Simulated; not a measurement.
# H (Cmce, 4 atoms in the cell): from the cell to its phonons, part 2 of 3

Aim: the vibrations of H (Cmce, 4 atoms in the cell), their spectra, and whether the structure is stable.

DFT PBEsol, scalar-relativistic, plane waves, PAW.

So far: The starting structure; Relaxation. The relaxed cell has a, b, c = 5.283, 4.966, 4.239 Å (conventional setting).

### 3. Tight relaxation

Phonons need a cell at rest on their own settings, so the relaxation is repeated with tight tolerances on forces and stress, using the mesh and the filling of the phonon run that follows.

input.yaml

```yaml
crystal:
  lattice:
    - [2.6416751286, -2.4831041187, 0.0]
    - [2.6416751286, 2.4831041187, 0.0]
    - [0.0, 0.0, 4.2393863949]
  atoms:
    - { symbol: H, position: [0.948345092, 0.051654908, 0.0660412842] }
    - { symbol: H, position: [0.448345092, 0.551654908, 0.4339587158] }
    - { symbol: H, position: [0.551654908, 0.448345092, 0.5660412842] }
    - { symbol: H, position: [0.051654908, 0.948345092, 0.9339587158] }
kpoints:
  mp_grid: { grid: [6, 6, 6] }
hamiltonian:
  xc: pbesol
scf:
  occupations: { method: fixed }
output:
  forces: true
  stress: true
  eigenvalues: true
relax:
  adjacent_minimum: "off"
  f_tol: 0.001
  max_steps: 60
  cell: { stress_tol: 0.01 }
```

The run is started by

```
$ dft run input.yaml --threads 4 --pin off --max-ram 7168MiB --backend cpu --events-out ev --progress --plain --runs-dir out
```

Numbers of over 12 decimals in the logs are rounded to 6 here.

Log:

```text
[...]
Crystal: 4 atoms, lattice volume = 55.617 Å³
Basis set: ecut = 420 eV, 1051 PW (Γ), exchange–correlation on 50×50×60 points (8 copies of the dense FFT grid, shifted against one another)
Bands: 6, of which v1, the nominal top of the filled ones, is band 2 counted from 1 (1 counted from 0)
Symmetry: 8 space group operations
[...]
k-points: 52 of 216
[...]
--- Relaxed structure (22 steps of the walk, 22 accepted, 6 SCFs on fresh bases) ---
[...]
cell:  # Å, volume = 54.5264 Å³
    - [2.566088, -2.303938, 0.0]
    - [2.566088, 2.303938, 0.0]
    - [0.0, 0.0, 4.611417]
  atoms:
    - { symbol: H, position: [0.941289, 0.058711, 0.057797] }
    - { symbol: H, position: [0.441289, 0.558711, 0.442203] }
    - { symbol: H, position: [0.558711, 0.441289, 0.557797] }
    - { symbol: H, position: [0.058711, 0.941289, 0.942203] }
[key lines of the parts left out:]
SCF converged after 5 iterations
Free energy (F): -62.469657 eV
Fermi energy:    -8.244854 eV
P = ⅓ Tr σ = -0.0006 GPa (-0.006 kbar)
```

Run time: 7 s. Hardware: 4 threads of Arm Neoverse V2, shared host; peak memory 0.28 GiB.

The steps of the relaxation (22 of 28):

```
step  energy less that of the first step (eV)  largest force component (eV/Å)  pressure (GPa)  volume (Å³)
   1                                   0.0000                          0.0008            0.00        55.62
   2                                   0.0000                          0.0003            0.00        55.61
   4                                  -0.0005                          0.0008            0.00        55.31
   5                                  -0.0005                          0.0036            0.01        55.32
   6                                  -0.0005                          0.0043            0.01        55.34
   7                                  -0.0005                          0.0005            0.00        55.36
   9                                  -0.0005                          0.0012            0.00        55.35
  10                                  -0.0005                          0.0005            0.00        55.34
 11*                                  -0.0004                          0.0008            0.00        55.34
  13                                  -0.0007                          0.0018            0.00        55.19
  14                                  -0.0007                          0.0004            0.00        55.18
 15*                                  -0.0007                          0.0007            0.00        55.18
  16                                  -0.0009                          0.0091            0.02        55.01
  18                                  -0.0010                          0.0004            0.00        54.97
 19*                                  -0.0009                          0.0006            0.00        54.97
  20                                  -0.0011                          0.0059            0.01        54.76
  22                                  -0.0011                          0.0001            0.00        54.77
 23*                                  -0.0010                          0.0002            0.00        54.77
  24                                  -0.0011                          0.0010            0.00        54.64
 25*                                  -0.0010                          0.0010            0.00        54.64
  27                                  -0.0011                          0.0003            0.00        54.53
 28*                                  -0.0010                          0.0003            0.00        54.53
```

Relaxation steps marked * repeat the geometry before them on a plane-wave basis chosen anew for their cell, so energy and pressure can jump there. Other such steps can lie between the rows shown.

Forces are held to the 8 operations that the run works with; a distortion that breaks them can't arise in this run.

```
conventional cell, symmetrised  before  after  change
                         a (Å)   5.283  5.132  -2.9 %
                         b (Å)   4.966  4.608  -7.2 %
                         c (Å)   4.239  4.611  +8.8 %
              volume (Å³/atom)   13.90  13.63  -2.0 %
```

The atoms that moved most (Å, as changes of fractional coordinates times the final cell):

```
atom     dx      dy      dz  length
  H4  0.000  -0.033   0.038   0.050
  H3  0.000  -0.033  -0.038   0.050
  H1  0.000   0.033  -0.038   0.050
  H2  0.000   0.033   0.038   0.050
```

The relaxed structure:

```xyz
4
Lattice="2.5661 -2.3039 0.0000 2.5661 2.3039 0.0000 0.0000 0.0000 4.6114" Properties=species:S:1:pos:R:3 pbc="T T T"
H     2.5661   -2.0334    0.2665
H     2.5661    0.2705    2.0392
H     2.5661   -0.2705    2.5722
H     2.5661    2.0334    4.3449
```

A gap read on the k-mesh alone can miss the band edges.

This step gave:

```yaml
pressure: -6.26e-4 GPa
gap_on_the_k_mesh: 9.091 eV
volume_per_atom: 13.63 Å³
direct_gap_on_mesh: 9.608 eV
```

The largest force component left is 0.33 meV/Å and the pressure is -0.001 GPa, within the tolerances set. The cell now holds 13.63 Å³/atom.

### 4. Zone-centre response

The zone centre comes first: it holds the modes that light can see, as far as symmetry allows. The response to a homogeneous field gives the Born charges and the dielectric tensor, and its change with displacement the Raman tensors.

input.yaml

```yaml
crystal:
  lattice:
    - [2.5660881208, -2.303937772, 0.0]
    - [2.5660881208, 2.303937772, 0.0]
    - [0.0, 0.0, 4.6114171972]
  atoms:
    - { symbol: H, position: [0.9412888192, 0.0587111808, 0.0577974234] }
    - { symbol: H, position: [0.4412888192, 0.5587111808, 0.4422025766] }
    - { symbol: H, position: [0.5587111808, 0.4412888192, 0.5577974234] }
    - { symbol: H, position: [0.0587111808, 0.9412888192, 0.9422025766] }
kpoints:
  mp_grid: { grid: [6, 6, 6] }
hamiltonian:
  xc: pbesol
scf:
  occupations: { method: fixed }
output:
  eigenvalues: true
phonons:
  method: dfpt
  dielectric: true
  rigid_motions: translations
  raman: true
```

Log:

```text
[...]
Crystal: 4 atoms, lattice volume = 54.526 Å³
Basis set: ecut = 420 eV, 1081 PW (Γ), exchange–correlation on 48×48×64 points (8 copies of the dense FFT grid, shifted against one another)
Bands: 6, of which v1, the nominal top of the filled ones, is band 2 counted from 1 (1 counted from 0)
Symmetry: 8 space group operations
k-points: 112 of 216 (irreducible under 1 space group operation, time reversal used)
[...]
SCF iter   1: F=—  HF=-62.470370 eV  |F-HF|=—  |Δ(HF+E_count)|=         —  Δρ=3.66e-3  dr2=5.06e-3  ethr=1.77e-3  ⟨swp⟩=3.1  Hψ=4298  notcnv=0  defer=200
[...]
SCF iter   6: F=-62.469657 eV  HF=-62.469657 eV  |F-HF|=4.76e-13  |Δ(HF+E_count)|=  6.54e-10  Δρ=6.99e-8  dr2=1.99e-12  ethr=2.50e-12  ⟨swp⟩=5.9  Hψ=3323  notcnv=0
SCF 1 converged in 6 iterations: F = -62.469657 eV  dr2 = 1.99e-12
[...]
NSCF: frozen V_eff on 2 k-points
DFPT response loops at Γ: preconditioner auto → none (the input reference at scf.mixing.eps_inf says where Resta's filter doesn't serve); β = 0.50; Broyden in place of MSR1
── the response to a field inside a basis, on 6×6×6 k-points: an SCF that follows is theirs, and a resumed run solves both again ──
Bands: 3, of which v1, the nominal top of the filled ones, is band 2 counted from 1 (1 counted from 0)
k-points: 36 of 216
[...]
Eigensolver: Dense (36 Hₖ)
SCF iter   1: F=—  HF=-62.471613 eV  |F-HF|=—  |Δ(HF+E_count)|=         —  Δρ=3.12e-4  dr2=1.16e-5  ethr=1.00e-1
[...]
SCF iter   4: F=-62.471621 eV  HF=-62.471621 eV  |F-HF|=6.71e-12  |Δ(HF+E_count)|=   3.17e-8  Δρ=1.04e-7  dr2=1.97e-12  ethr=4.95e-10
SCF 1 converged in 4 iterations: F = -62.471621 eV  dr2 = 1.97e-12
[...]
SCF converged after 6 iterations
Free energy (F): -62.469657 eV
[...]
Internal energy: -62.469657 eV  (E = F + TS)
E sigma→0 (E₀):  -62.469657 eV
Fermi energy:    -8.244856 eV
[...]
--- Band table (eV; the first three rows and the last of 112) ---
[...]
--- Phonons (Γ-DFPT): 3 representative perturbations + reference, on 112 of 216 k-points (Σ response iterations 11) ---
  k mesh reduced under 1 symmetry operation, with k and −k counted as one. Each operation leaves every solved perturbation unchanged. A smaller set is not considered because the run solves the response to a homogeneous field
  ASR residual: 3.957e-5 → 0.000e0 eV/Å²; symmetrization residual: 1.274e-7 eV/Å²
  ASR residual per site (eV/Å²): 3.96e-5 3.96e-5 3.96e-5 3.96e-5
  Γ frequencies (cm⁻¹): 0.00 0.00 0.00 87.06 87.75 109.75 127.82 130.76 190.87 255.09 4220.58 4234.36
  ε∞ (high-frequency dielectric tensor):
        1.411176     0.000000     0.000000
        0.000000     1.503290     0.000000
        0.000000     0.000000     1.502796
  ε⁰ (static dielectric tensor: ions relaxed, cell fixed):
        1.411176    -0.000000    -0.000000
       -0.000000     1.539024     0.000000
       -0.000000     0.000000     1.547118
  ε⁰ − ε∞ (ionic part):
        0.000000    -0.000000    -0.000000
       -0.000000     0.035734     0.000000
       -0.000000     0.000000     0.044322
  softest optical mode at Γ: 87.06 cm⁻¹; the repairs (sum rule, projections) moved no ω² at Γ by more than (3.35 cm⁻¹)²
  Born effective charges Z* (e; rows j = field, columns β = displacement):
    site 0:
         0.00000    0.00000   -0.00000
        -0.00000    0.00000    0.01277
        -0.00000    0.01221    0.00000
    site 1:
         0.00000    0.00000    0.00000
        -0.00000    0.00000   -0.01277
        -0.00000   -0.01221    0.00000
    site 2:
         0.00000    0.00000    0.00000
         0.00000    0.00000   -0.01277
        -0.00000   -0.01221    0.00000
    site 3:
         0.00000    0.00000   -0.00000
         0.00000    0.00000    0.01277
         0.00000    0.01221    0.00000
  Z* charge neutrality: 1.697e-5 e pre-enforcement
  k-mesh period / interband length: 20.7 Å / 0.66 Å = 31.33 at k = (0.0000, -0.5000, -0.5000), direct gap 9.608 eV — 14 or more, which is no proof of convergence
  Raman tensors (in the event stream and the table raman_tensors.tsv): an entry may err by 9.1e-3 Å², one of the second-order susceptibility by 1.2e-21 pm/V (basis, points and sum rule); their sum over the sites missed zero by 6.661e-16 Å² ahead of its enforcement
  optical modes at Γ without the LO–TO term, one row a degenerate level:
      ω (cm⁻¹)  modes    IR ((D/Å)²/amu)  static Raman (Å⁴/amu)  depolarisation
         87.06      1             0.0000                 0.0000               —
         87.75      1             0.0000                11.2073           0.750
        109.75      1             0.0136                 0.0000               —
        127.82      1             0.0149                 0.0000               —
        130.76      1             0.0000                19.7903           0.750
        190.87      1             0.0000                11.8421           0.750
        255.09      1             0.0000                 0.0000               —
       4220.58      1             0.0000               647.1221           0.012
       4234.36      1             0.0000                38.5216           0.750
  optical modes at Γ + LO–TO along q̂ = [1.0000, 0.0000, 0.0000]:
      ω (cm⁻¹)  modes    IR ((D/Å)²/amu)  static Raman (Å⁴/amu)  depolarisation
         87.06      1             0.0000                 0.0000               —
         87.75      1             0.0000                11.2073           0.750
        109.75      1             0.0136                 0.0000               —
        127.82      1             0.0149                 0.0000               —
        130.76      1             0.0000                19.7903           0.750
        190.87      1             0.0000                11.8421           0.750
        255.09      1             0.0000                 0.0000               —
       4220.58      1             0.0000               647.1221           0.012
       4234.36      1             0.0000                38.5216           0.750
  optical modes at Γ + LO–TO along q̂ = [0.0000, 1.0000, 0.0000]:
      ω (cm⁻¹)  modes    IR ((D/Å)²/amu)  static Raman (Å⁴/amu)  depolarisation
         87.06      1             0.0000                 0.0000               —
         87.75      1             0.0000                11.2073           0.750
        109.75      1             0.0136                 0.0000               —
        129.33      1             0.0149                 0.0000               —
        130.76      1             0.0000                19.7903           0.750
        190.87      1             0.0000                11.8421           0.750
        255.09      1             0.0000                 0.0000               —
       4220.58      1             0.0000               647.1221           0.012
       4234.36      1             0.0000                38.5216           0.750
  optical modes at Γ + LO–TO along q̂ = [0.0000, 0.0000, 1.0000]:
      ω (cm⁻¹)  modes    IR ((D/Å)²/amu)  static Raman (Å⁴/amu)  depolarisation
         87.06      1             0.0000                 0.0000               —
         87.75      1             0.0000                11.2073           0.750
        111.35      1             0.0136                 0.0000               —
        127.82      1             0.0149                 0.0000               —
        130.76      1             0.0000                19.7903           0.750
        190.87      1             0.0000                11.8421           0.750
        255.09      1             0.0000                 0.0000               —
       4220.58      1             0.0000               647.1221           0.012
       4234.36      1             0.0000                38.5216           0.750
```

Wall time 10 s (4 threads); peak memory 0.49 GiB; 38 s of CPU time.

This step gave:

| Property | Result |
| --- | --- |
| sum-rule residual before enforcement | 3.96e-5 eV/Å² |
| miss of the charge sum rule | 1.70e-5 e |
| point group | mmm |
| highest optical mode at the zone centre (no LO-TO term) | 4234 cm⁻¹ |
| lowest optical zone-centre mode | 87.06 cm⁻¹ |
| mean high-frequency dielectric constant | 1.472 |
| largest Born charge (third of the trace) | 0 e |
| mean static dielectric constant | 1.499 |
| top of the zone-centre spectrum with the field | 4234 cm⁻¹ |

Patterns of degenerate modes are one choice out of their space. Modes at Γ:

```
mode  frequency (cm⁻¹)  symmetry
   1               0.0  acoustic
   2               0.0  acoustic
   3               0.0  acoustic
   4              87.1        Au
   5              87.8       B1g
   6             109.8       B1u
   7             127.8       B2u
   8             130.8        Ag
   9             190.9       B2g
  10             255.1       B3g
  11            4220.6        Ag
  12            4234.4       B3g
```

Displacements in mode 4 (87.1 cm⁻¹), the largest set to 1:
```
H1   1.00  0.00  0.00
H2  -1.00  0.00  0.00
H3  -1.00  0.00  0.00
H4   1.00  0.00  0.00
```

Displacements in mode 11 (4220.6 cm⁻¹), the largest set to 1:
```
H1   0.00 -1.00 -0.99
H2   0.00 -1.00  0.99
H3   0.00  1.00 -0.99
H4   0.00  1.00  0.99
```

Optical modes at the zone centre, without and with the macroscopic field of the longitudinal modes; each column is sorted by frequency, so a row need not hold one and the same mode. Modes with and without the field, by row:

```
rank among optical modes  no field (cm⁻¹)  q along (1, 0, 0) (cm⁻¹)  q along (0, 1, 0) (cm⁻¹)  q along (0, 0, 1) (cm⁻¹)
                       1             87.1                      87.1                      87.1                      87.1
                       2             87.8                      87.8                      87.8                      87.8
                       3            109.8                     109.8                     109.8                     111.3
                       4            127.8                     127.8                     129.3                     127.8
                       5            130.8                     130.8                     130.8                     130.8
                       6            190.9                     190.9                     190.9                     190.9
                       7            255.1                     255.1                     255.1                     255.1
                       8             4221                      4221                      4221                      4221
                       9             4234                      4234                      4234                      4234
```

Born charge (rows field, columns displacement) (e), principal values of the symmetric part by kind of site:

```
atom  atoms with these values      low  middle    high    mean
  H1                        4  -0.0125  0.0000  0.0125  0.0000
```

In full for H1:

```
0.0000 0.0000 0.0000
0.0000 0.0000 0.0128
0.0000 0.0122 0.0000
```

High-frequency dielectric tensor:

```
1.41 0.00 0.00
0.00 1.50 0.00
0.00 0.00 1.50
```

Static dielectric tensor (ions relaxed, fixed cell):

```
1.41 0.00 0.00
0.00 1.54 0.00
0.00 0.00 1.55
```

Transverse modes. Infrared lines, with heights relative to the strongest:

```
position (cm⁻¹)  relative intensity
             87                 0.0
             88                 0.0
            110                  91
            128                 100
            131                 0.0
            191                 0.0
            255                 0.0
           4221                 0.0
           4234                 0.0
```

Activity x (w_L - w)^4 (n + 1)/w, 532 nm, 300 K; modes without the macroscopic field alone. Raman lines, with heights relative to the strongest:

```
position (cm⁻¹)  relative intensity
             87                 0.0
             88                 100
            110                 0.0
            128                 0.0
            131                  86
            191                  27
            255                 0.0
           4221                  15
           4234                 0.9
```

Before it was imposed, the acoustic sum rule was missed by 4.0e-5 eV/Å² and the charge sum rule by 1.7e-5 e. Small misses are needed for a sound result but don't prove that mesh and cutoff are converged. The lowest optical mode is real, 87.1 cm⁻¹.

(Continued in part 3 of 3.)

[Logs are printed without paths, hosts, clocks, repeated set-up lines and the standing remarks that a program may print on its own settings, such as how far it seeks lower states.]

[Hosts, paths, dates, database ids (printed as entryN), source tags and the programs' standing remarks are cut or masked in the printed files.]
